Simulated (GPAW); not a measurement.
Consider BaF2 (Frankdicksonite, Fm-3m).

```xyz
3
Lattice="0.0000 3.1000 3.1000 3.1000 0.0000 3.1000 3.1000 3.1000 0.0000" Properties=species:S:1:pos:R:3 pbc="T T T"
Ba    0.0000    0.0000    0.0000
F     4.6501    4.6501    4.6501
F     1.5500    1.5500    1.5500
```

Absorber: atom 2, with 4 Ba at 2.68 Å (tetrahedral, site symmetry -43m). Method: GPAW, LDA, full core hole (charged cell), 12-atom cell with 6.2 Å between holes, 4×4×4 k points, dipole transitions, Gaussian full width 0.9 eV up to 4 eV, rising linearly to 3.5 eV at 25 eV.

Question: What does the F K edge look like?

Main maxima up to 24 eV above the zero (height): 1.3 eV (1.84), 4.7 eV (2.77), 7.7 eV (1.06), 10.4 eV (0.81) and 18.2 eV (1.24). A K edge sees empty p states on the absorber. The total-energy difference plus the lowest empty eigenvalue puts the zero at 690.04 eV. One term is added: -9.89 eV, since the hole is spin-paired here and a spin-polarised one costs that much less in the free atom (computed apart). The photon energy is then 680.15 eV. The functional and the charged cell's background leave an error in such absolute values: in the free atom LDA prices this hole 4.7 eV below PBE (computed apart), and PBE is itself good to a few eV.

The F K spectrum (energy from the lowest empty level; intensity scaled to a mean of 1 over the first 20 eV):

| E (eV) | intensity |
| --- | --- |
| -2.0 | 0.00 |
| -1.5 | 0.00 |
| -1.0 | 0.00 |
| -0.5 | 0.00 |
| 0.0 | 0.05 |
| 0.5 | 0.52 |
| 1.0 | 1.61 |
| 1.5 | 1.65 |
| 2.0 | 0.78 |
| 2.5 | 0.79 |
| 3.0 | 1.24 |
| 3.5 | 1.40 |
| 4.0 | 1.60 |
| 4.5 | 2.51 |
| 5.0 | 2.39 |
| 5.5 | 0.87 |
| 6.0 | 0.37 |
| 6.5 | 0.44 |
| 7.0 | 0.73 |
| 7.5 | 1.03 |
| 8.0 | 0.98 |
| 8.5 | 0.71 |
| 9.0 | 0.55 |
| 9.5 | 0.62 |
| 10.0 | 0.76 |
| 10.5 | 0.81 |
| 11.0 | 0.75 |
| 11.5 | 0.68 |
| 12.0 | 0.64 |
| 12.5 | 0.64 |
| 13.0 | 0.69 |
| 13.5 | 0.80 |
| 14.0 | 0.92 |
| 14.5 | 1.01 |
| 15.0 | 1.05 |
| 15.5 | 1.03 |
| 16.0 | 1.01 |
| 16.5 | 1.01 |
| 17.0 | 1.07 |
| 17.5 | 1.17 |
| 18.0 | 1.24 |
| 18.5 | 1.23 |
| 19.0 | 1.13 |
| 19.5 | 0.99 |
| 20.0 | 0.83 |
| 20.5 | 0.69 |
| 21.0 | 0.61 |
| 21.5 | 0.59 |
| 22.0 | 0.63 |
| 22.5 | 0.70 |
| 23.0 | 0.81 |
| 23.5 | 0.93 |
| 24.0 | 1.04 |
| 24.5 | 1.12 |
| 25.0 | 1.14 |
| 25.5 | 1.12 |
| 26.0 | 1.07 |
| 26.5 | 1.01 |
| 27.0 | 0.98 |
| 27.5 | 0.97 |
| 28.0 | 1.01 |
| 28.5 | 1.08 |
| 29.0 | 1.16 |
| 29.5 | 1.21 |
| 30.0 | 1.22 |
| 30.5 | 1.19 |
| 31.0 | 1.11 |

The holes are only 6.2 Å apart, so the shape is probably not converged with cell size; no larger cell was run here. The mesh is coarse (0.25 Å⁻¹ between points), so small maxima may be mesh ripples. Lifetime broadening is put in by hand, and intensities beyond about 20 eV depend on it and on the partial waves. The structure is a published determination, not relaxed.

Run times and hardware (GPAW, LDA, BaF2, cutoff 500 eV), all on 2 MPI ranks of Arm Neoverse V1, shared host:

| run | atoms | k-mesh | spectrum's k-mesh | empty bands | core hole | wall time |
| --- | --- | --- | --- | --- | --- | --- |
| SCF | 3 | 7×7×7 | – | – | – | 9.8 s |
| core-level spectrum | 12 | 3×3×3 | 4×4×4 | 144 | FCH | 3.9 min |

[Banner, clock and machine lines of the logs are left out without a mark of their own.]

[Logs are printed without paths, hosts, clocks, repeated set-up lines and the standing remarks that a program may print on its own settings, such as how far it seeks lower states.]

[Hosts, paths, dates, database ids (printed as entryN), source tags and the programs' standing remarks are cut or masked in the printed files.]

[Lists of maxima count a maximum above −3 eV only where it reaches 4 % of the highest in the window and stands out from its surroundings by 2 % of it (1.5 % where it reaches 55 %); shoulders and weaker maxima are passed over, and of the rest the first, up to two pre-edge ones and the few strongest are named.]
